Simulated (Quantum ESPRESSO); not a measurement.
Computed results, one entry a study.

```json
{"subject": "Li2O (Fm-3m): zone-centre phonons", "lattice_ang": [[-2.3131, 0.0, 2.3131], [0.0, 2.3131, 2.3131], [-2.3131, 2.3131, 0.0]], "atoms": [["Li", 0.75, 0.75, 0.75], ["Li", 0.25, 0.25, 0.25], ["O", 0.0, 0.0, 0.0]], "method": "DFT PBE, scalar-relativistic, plane waves, GBRV ultrasoft pseudopotentials", "program": "Quantum ESPRESSO 7.5", "settings_of_one_run": "cutoff 55 Ry, 8×8×8 k-mesh, fixed occupations, response threshold 1.00e-18, field response on, q point (0, 0, 0)", "notes": "These are harmonic frequencies at zero temperature: anharmonic shifts and linewidths and thermal expansion are left out.", "results": {"space_group_after_relaxation": "Fm-3m", "volume_per_atom": "8.25 Å³", "gap_on_the_k_mesh": "4.99 eV", "highest_optical_zone_centre_mode_no_lo_to_term": "520.4 cm⁻¹", "lowest_optical_zone_centre_mode": "424.1 cm⁻¹", "highest_mode_moved_by_the_lo_to_term": "693.7 cm⁻¹", "mean_high_frequency_dielectric_constant": "2.91", "largest_born_charge_in_size_third_of_the_trace": "1.81 e", "mean_static_dielectric_constant": "7.79", "imaginary_optical_modes_at_the_zone_centre_no_q_mesh_in_this_session": "none"}}
```

Wall times in the study that this comes from, which may hold more runs than are used here (PBE, Li2O, 3 atoms), on shared hosts:

| program | run | k-mesh | cutoff | hardware | runs | wall time |
| --- | --- | --- | --- | --- | --- | --- |
| Quantum ESPRESSO's pw.x | SCF | 6×6×6 | 55 Ry | 4 MPI ranks of AMD EPYC 9B45 (Zen 5) | 1 | 1.8 s |
| Quantum ESPRESSO's pw.x | cell relaxation | 8×8×8 | 66 Ry | 4 MPI ranks of AMD EPYC 9B45 (Zen 5) | 1 | 8.4 s |
| Quantum ESPRESSO's pw.x | SCF | 8×8×8 | 55 Ry | 4 MPI ranks of AMD EPYC 9B45 (Zen 5) | 7 | 2.5 to 5.7 s each |
| Quantum ESPRESSO's ph.x | phonons by linear response | 8×8×8 | 55 Ry | 4 MPI ranks of AMD EPYC 9B45 (Zen 5) | 5 | 21 to 22 s each |
| Quantum ESPRESSO's dynmat.x | zone-centre modes, IR and Raman | 8×8×8 | 55 Ry | 1 thread of AMD EPYC 9B45 (Zen 5) | 2 | 0.54 s each |

Each time is that of one step. Some steps read the files of earlier runs, which need not all be listed here.

[Host names and launcher messages were left out of these logs when they were recorded.]

[Logs are printed without paths, hosts, clocks, repeated set-up lines and the standing remarks that a program may print on its own settings, such as how far it seeks lower states.]

[Hosts, paths, dates, database ids (printed as entryN), source tags and the programs' standing remarks are cut or masked in the printed files.]
